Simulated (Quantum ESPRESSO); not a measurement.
**CoTe2 (Mattagamite): parallel and opposed starts**

Wanted: the moments of CoTe2 (Mattagamite) and the energy of each order that was tried.

Calculated with Quantum ESPRESSO 7.5; PBEsol with U = 3.5 eV on Co d (ortho-atomic projectors); plane waves with GBRV 1.5 PBEsol potentials, no spin-orbit coupling.

The database entry behind the starting cell is an old determination (1938), so it need not match the best structure at ambient conditions.

### 1. Starting point

The structure is orthorhombic, space group Pnnm (No. 58). Conventional cell: a = 5.301 Å, b = 6.298 Å, c = 3.882 Å, α = 90.00°, β = 90.00°, γ = 90.00°. Nearest to Co lie 6 Te at 2.55 to 2.60 Å. Nearest to Te lie 3 Co at 2.55 to 2.60 Å and 1 Te at 2.92 Å. Farther neighbours and most contacts between anions are not listed.

Coordinates:

```cif
data_structure
_symmetry_space_group_name_H-M 'P 1'
_symmetry_Int_Tables_number 1
_cell_length_a 5.3010
_cell_length_b 6.2980
_cell_length_c 3.8820
_cell_angle_alpha 90.000
_cell_angle_beta 90.000
_cell_angle_gamma 90.000
_cell_volume 129.60
loop_
_atom_site_label
_atom_site_type_symbol
_atom_site_fract_x
_atom_site_fract_y
_atom_site_fract_z
_atom_site_occupancy
Co1 Co 0.00000 0.00000 0.00000 1
Co2 Co 0.50000 0.50000 0.50000 1
Te3 Te 0.22000 0.36000 0.00000 1
Te4 Te 0.28000 0.86000 0.50000 1
Te5 Te 0.78000 0.64000 0.00000 1
Te6 Te 0.72000 0.14000 0.50000 1
```

The cell comes from the Crystallography Open Database.

### 2. Start 1: ferro ++

The signs are those of the starting moments on the seeded atoms, the atoms that are given a moment.

Contents of pw.in:

```
&CONTROL
  calculation = 'scf'
  prefix = 'pwscf'
  outdir = './tmp'
  pseudo_dir = './pseudo'
  disk_io = 'nowf'
/
&SYSTEM
  ibrav = 0
  celldm(1) = 8
  nat = 6
  ntyp = 2
  ecutwfc = 40
  ecutrho = 280
  nbnd = 42
  occupations = 'smearing'
  smearing = 'fd'
  degauss = 0.00367493
  nspin = 2
  starting_magnetization(1) = 0.1765
  starting_magnetization(2) = 0
/
&ELECTRONS
  conv_thr = 1.2d-08
  electron_maxstep = 150
  mixing_beta = 0.3
/
ATOMIC_SPECIES
Co     58.9332 co_pbesol_v1.2.uspp.F.UPF
Te    127.6000 te_pbesol_v1.uspp.F.UPF
CELL_PARAMETERS alat
   1.2521797733302    0.0000000000000    0.0000000000000
   0.0000000000000    1.4876868916116    0.0000000000000
   0.0000000000000    0.0000000000000    0.9169896019747
ATOMIC_POSITIONS crystal
Co      0.0000000000    0.0000000000    0.0000000000
Co      0.5000000000    0.5000000000    0.5000000000
Te      0.2200000000    0.3600000000    0.0000000000
Te      0.2800000000    0.8600000000    0.5000000000
Te      0.7800000000    0.6400000000    0.0000000000
Te      0.7200000000    0.1400000000    0.5000000000
K_POINTS automatic
6 6 6 0 0 0
HUBBARD {ortho-atomic}
U Co-3d 3.5000
```

Run with:

```bash
> OMP_NUM_THREADS=1 mpirun -n 4 pw.x -nk 4 -in pw.in > pw.out
```

The log of the run:

```text
Program PWSCF v.7.5 starts

     Message from routine setup:
     using ibrav=0 with symmetry is DISCOURAGED, use correct ibrav instead

     K-points division:     npool     =       4
     Subspace diagonalization in iterative solution of the eigenvalue problem:

     G-vector sticks info
     --------------------
     sticks:   dense  smooth     PW     G-vecs:    dense   smooth      PW
     Sum        2655    1519    453                69181    29823    4873

     Using Slab Decomposition

     bravais-lattice index     =            0
     lattice parameter (alat)  =       8.0000  a.u.
     unit-cell volume          =     874.6063 (a.u.)^3
     number of atoms/cell      =            6
     number of atomic types    =            2
     number of electrons       =        58.00
     number of Kohn-Sham states=           42
     kinetic-energy cutoff     =      40.0000  Ry
     charge density cutoff     =     280.0000  Ry
     scf convergence threshold =      1.2E-08
     mixing beta               =       0.3000
     number of iterations used =            8  plain     mixing
     Exchange-correlation= SLA  PW   PSX  PSC
                           (   1   4  10   8   0   0   0)
     Hubbard projectors: ortho-atomic
     Hubbard parameters of DFT+U (Dudarev formulation) in eV:
     U(Co-3d) =  3.5000

     Internal variables: lda_plus_u =T, lda_plus_u_kind = 0

     Internal variables: orbital_resolved =F, hub_pot_fix =F, apply_U = F

     celldm(1)=   8.000000  celldm(2)=   0.000000  celldm(3)=   0.000000
     celldm(4)=   0.000000  celldm(5)=   0.000000  celldm(6)=   0.000000

     crystal axes: (cart. coord. in units of alat)
               a(1) = (   1.252180   0.000000   0.000000 )
               a(2) = (   0.000000   1.487687   0.000000 )
               a(3) = (   0.000000   0.000000   0.916990 )

     reciprocal axes: (cart. coord. in units 2 pi/alat)
               b(1) = (  0.798607  0.000000  0.000000 )
               b(2) = (  0.000000  0.672184  0.000000 )
               b(3) = (  0.000000  0.000000  1.090525 )

     PseudoPot. # 1 for Co read from file:
     co_pbesol_v1.2.uspp.F.UPF
     Pseudo is Ultrasoft + core correction, Zval = 17.0
     Generated by new atomic code, or converted to UPF format
     Using radial grid of  863 points,  6 beta functions with:
                l(1) =   0
                l(2) =   0
                l(3) =   1
                l(4) =   1
                l(5) =   2
                l(6) =   2
     Q(r) pseudized with  8 coefficients,  rinner =    1.200   1.200   1.200
                                                       1.200   1.200

     PseudoPot. # 2 for Te read from file:
     te_pbesol_v1.uspp.F.UPF
     Pseudo is Ultrasoft + core correction, Zval =  6.0
     Generated by new atomic code, or converted to UPF format
     Using radial grid of  891 points,  5 beta functions with:
                l(1) =   0
                l(2) =   0
                l(3) =   1
                l(4) =   1
                l(5) =   2
     Q(r) pseudized with  6 coefficients,  rinner =    1.800   1.800   1.800
                                                       1.800   1.800

     atomic species   valence    mass     pseudopotential
     Co               17.00    58.93320     Co( 1.00)
     Te                6.00   127.60000     Te( 1.00)

     Starting magnetic structure
     atomic species   magnetization
     Co              0.176
     Te              0.000

      8 Sym. Ops., with inversion, found ( 4 have fractional translation)

   Cartesian axes

     site n.     atom                  positions (alat units)
         1        Co     tau(   1) = (   0.0000000   0.0000000   0.0000000  )
         2        Co     tau(   2) = (   0.6260899   0.7438434   0.4584948  )
         3        Te     tau(   3) = (   0.2754796   0.5355673   0.0000000  )
         4        Te     tau(   4) = (   0.3506103   1.2794107   0.4584948  )
         5        Te     tau(   5) = (   0.9767002   0.9521196   0.0000000  )
         6        Te     tau(   6) = (   0.9015694   0.2082762   0.4584948  )

     number of k points=    64  Fermi-Dirac smearing, width (Ry)=  0.0037
                       cart. coord. in units 2pi/alat
        k(    1) = (   0.0000000   0.0000000   0.0000000), wk =   0.0046296
        k(    2) = (   0.0000000   0.0000000   0.1817542), wk =   0.0092593
        k(    3) = (   0.0000000   0.0000000   0.3635083), wk =   0.0092593
        k(    4) = (   0.0000000   0.0000000  -0.5452625), wk =   0.0046296
        k(    5) = (   0.0000000   0.1120307   0.0000000), wk =   0.0092593
        [... 59 further k-points ...]

     Dense  grid:    69181 G-vectors     FFT dimensions: (  54,  64,  40)

     Smooth grid:    29823 G-vectors     FFT dimensions: (  48,  48,  30)

     Check: negative core charge=   -0.000006
     Generating pointlists ...
     new r_m :   0.2484 (alat units)  1.9875 (a.u.) for type    1
     new r_m :   0.2484 (alat units)  1.9875 (a.u.) for type    2

     Initial potential from superposition of free atoms

     starting charge      55.9992, renormalised to      58.0000

     STARTING HUBBARD OCCUPATIONS:

     =================== HUBBARD OCCUPATIONS ===================
     ------------------------ ATOM    1 ------------------------
     Tr[ns(  1)] (up, down, total) =   5.00000  2.00000  7.00000
     Atomic magnetic moment for atom   1 =   3.00000
     [... lines left out ...]
     ------------------------ ATOM    2 ------------------------
     Tr[ns(  2)] (up, down, total) =   5.00000  2.00000  7.00000
     Atomic magnetic moment for atom   2 =   3.00000
     [... lines left out ...]
     Number of occupied Hubbard levels =   14.0000

     Atomic wfc used for Hubbard projectors are orthogonalized

     Starting wfcs are   42 randomized atomic wfcs

     Self-consistent Calculation

     iteration #  1     ecut=    40.00 Ry     beta= 0.30
     Davidson diagonalization with overlap
     ethr =  1.00E-02,  avg # of iterations =  5.2

     =================== HUBBARD OCCUPATIONS ===================
     ------------------------ ATOM    1 ------------------------
     Tr[ns(  1)] (up, down, total) =   4.38590  0.61447  5.00037
     Atomic magnetic moment for atom   1 =   3.77143
     [... lines left out ...]
     ------------------------ ATOM    2 ------------------------
     Tr[ns(  2)] (up, down, total) =   4.38590  0.61447  5.00037
     Atomic magnetic moment for atom   2 =   3.77143
     [... lines left out ...]
     Number of occupied Hubbard levels =   10.0007

     total energy              =    -696.62697141 Ry
     estimated scf accuracy    <      14.99581346 Ry

     total magnetization       =     7.92 Bohr mag/cell
     absolute magnetization    =     7.97 Bohr mag/cell

     iteration #  2     ecut=    40.00 Ry     beta= 0.30
     Davidson diagonalization with overlap
     ethr =  1.00E-02,  avg # of iterations =  3.0

     total energy              =    -700.60637806 Ry
     estimated scf accuracy    <      23.65269294 Ry

     total magnetization       =     0.39 Bohr mag/cell
     absolute magnetization    =     0.42 Bohr mag/cell

     iteration #  3     ecut=    40.00 Ry     beta= 0.30
     Davidson diagonalization with overlap
     ethr =  1.00E-02,  avg # of iterations =  2.0

     total energy              =    -701.82893408 Ry
     estimated scf accuracy    <       1.90437781 Ry

     total magnetization       =     2.18 Bohr mag/cell
     absolute magnetization    =     3.13 Bohr mag/cell

     [... further iterations left out ...]

     iteration # 23     ecut=    40.00 Ry     beta= 0.30
     Davidson diagonalization with overlap
     ethr =  4.40E-09,  avg # of iterations =  1.1

     total energy              =    -702.04772188 Ry
     estimated scf accuracy    <       0.00000016 Ry

     total magnetization       =     2.00 Bohr mag/cell
     absolute magnetization    =     3.16 Bohr mag/cell

     iteration # 24     ecut=    40.00 Ry     beta= 0.30
     Davidson diagonalization with overlap
     ethr =  2.74E-10,  avg # of iterations =  2.0

     total energy              =    -702.04772195 Ry
     estimated scf accuracy    <       0.00000007 Ry

     total magnetization       =     2.00 Bohr mag/cell
     absolute magnetization    =     3.16 Bohr mag/cell

     iteration # 25     ecut=    40.00 Ry     beta= 0.30
     Davidson diagonalization with overlap
     ethr =  1.28E-10,  avg # of iterations =  2.0

     total energy              =    -702.04772204 Ry
     estimated scf accuracy    <       0.00000003 Ry

     total magnetization       =     2.00 Bohr mag/cell
     absolute magnetization    =     3.16 Bohr mag/cell

     iteration # 26     ecut=    40.00 Ry     beta= 0.30
     Davidson diagonalization with overlap
     ethr =  5.22E-11,  avg # of iterations =  1.6

     Magnetic moment per site  (integrated on atomic sphere of radius R)
     atom   1 (R=0.248)  charge= 15.7891  magn=  1.2559
     atom   2 (R=0.248)  charge= 15.7891  magn=  1.2559
     atom   3 (R=0.248)  charge=  2.7201  magn= -0.0600
     atom   4 (R=0.248)  charge=  2.7201  magn= -0.0600
     atom   5 (R=0.248)  charge=  2.7201  magn= -0.0600
     atom   6 (R=0.248)  charge=  2.7201  magn= -0.0600

     End of self-consistent calculation

     =================== HUBBARD OCCUPATIONS ===================
     ------------------------ ATOM    1 ------------------------
     Tr[ns(  1)] (up, down, total) =   4.59875  3.34272  7.94147
     Atomic magnetic moment for atom   1 =   1.25603
     [... lines left out ...]
     ------------------------ ATOM    2 ------------------------
     Tr[ns(  2)] (up, down, total) =   4.59875  3.34272  7.94147
     Atomic magnetic moment for atom   2 =   1.25603
     [... lines left out ...]
     Number of occupied Hubbard levels =   15.8829

     Number of k-points >= 100: set verbosity='high' to print the bands.

     the Fermi energy is    10.3618 ev

!    total energy              =    -702.04772207 Ry
     estimated scf accuracy    <          7.9E-09 Ry
     smearing contrib. (-TS)   =      -0.00139726 Ry
     internal energy E=F+TS    =    -702.04632480 Ry

     The total energy is F=E-TS. E is the sum of the following terms:
     one-electron contribution =    -538.13592957 Ry
     hartree contribution      =     296.35374944 Ry
     xc contribution           =    -122.59476422 Ry
     ewald contribution        =    -337.92943714 Ry
     Hubbard energy            =       0.26005670 Ry

     total magnetization       =     2.00 Bohr mag/cell
     absolute magnetization    =     3.16 Bohr mag/cell

     convergence has been achieved in  26 iterations

=------------------------------------------------------------------------------=
   JOB DONE.
=------------------------------------------------------------------------------=
```

Elapsed: 2.9 min, on 4 MPI ranks of Arm Neoverse V2, shared host; peak memory 0.92 GiB; 12 min of CPU time.

Spin moment in the atom's sphere by atom:

| atom | spin moment in the atom's sphere (μB) |
| --- | --- |
| Co1 | 1.26 |
| Co2 | 1.26 |
| Te3 | -0.06 |
| Te4 | -0.06 |
| Te5 | -0.06 |
| Te6 | -0.06 |

Numbers from this step:

| Quantity | Value |
| --- | --- |
| smearing term TS | 0.01901 eV |
| magnetization | 2.001 μB |
| absolute magnetization | 3.159 μB |
| final state | ferromagnetic |

(Part 1 of 2 ends here.)

[Logs and program files are shortened in this print: banners, set-up blocks, solver, clock and traceback lines can be left out without a mark of their own.]

[Logs are printed without paths, hosts, clocks, repeated set-up lines and the standing remarks that a program may print on its own settings, such as how far it seeks lower states.]

[Hosts, paths, dates, database ids (printed as entryN), source tags and the programs' standing remarks are cut or masked in the printed files.]

[Where a cell is said to come from a database of computed structures, the database is the Materials Project.]
